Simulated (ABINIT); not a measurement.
An input for ABINIT 10.8.3 (AlAs (F-43m)):

```
acell 3*1.0 Angstrom
rprim 
  0.000000000000 2.830400000000 2.830400000000
  2.830400000000 0.000000000000 2.830400000000
  2.830400000000 2.830400000000 -0.000000000000
ntypat 2
znucl 13 33
natom 2
typat 1 2
xred 
  0.000000000000 0.000000000000 0.000000000000
  0.250000000000 0.250000000000 0.250000000000
pp_dirpath "pseudos"
pseudos "Al.upf, As.upf"
ecut 44
ngkpt 8 8 8
nshiftk 1
shiftk 0.11 0.21 0.31
kptopt 3
chksymbreak 0
istwfk *1
occopt 1
irdwfk 1
optdriver 99
bs_calctype 1
mbpt_sciss 0.478 eV
bs_loband 11
nband 17
bs_exchange_term 1
bs_coulomb_term 21
bs_coupling 0
bs_algorithm 2
bs_freq_mesh 0 9 0.05 eV
zcut 0.15 eV
ecuteps 3
ecutwfn 22
inclvkb 2
mdf_epsinf 9.42
irdden 1
bs_haydock_niter 300
bs_haydock_tol -0.02 0
indata_prefix "in"
outdata_prefix "out"
tmpdata_prefix "tmp"
```

```sh
OMP_NUM_THREADS=1 mpirun -n 8 abinit run.abi > log
```

How long will it take on 8 MPI ranks of Arm Neoverse V1, shared host, and how much memory?

It took 8.5 min; on shared hardware allow 4.2 min to 17 min. Peak host memory was 6.8 GiB.

The kernel grows as the square of the matrix size, and full diagonalisation as its cube.

[Paths, hosts, dates, memory and timing lines, banners, echoed tables and standing remarks are left out of the program output.]

[Logs are printed without paths, hosts, clocks, repeated set-up lines and the standing remarks that a program may print on its own settings, such as how far it seeks lower states.]

[Runs of the session that timed out or met a known fault of the program may be left out.]

[Hosts, paths, dates, database ids (printed as entryN), source tags and the programs' standing remarks are cut or masked in the printed files.]

[G0W0 gaps are taken among the corrected bands and points alone; a level outside them can change the order at an edge.]

[Where the unnamed code stands beside ABINIT at settings called matched, ABINIT's density can come from a denser mesh and the files from another edition; pairs whose starting gaps differed by over 0.03 eV were left out, so agreement reads better than it is.]
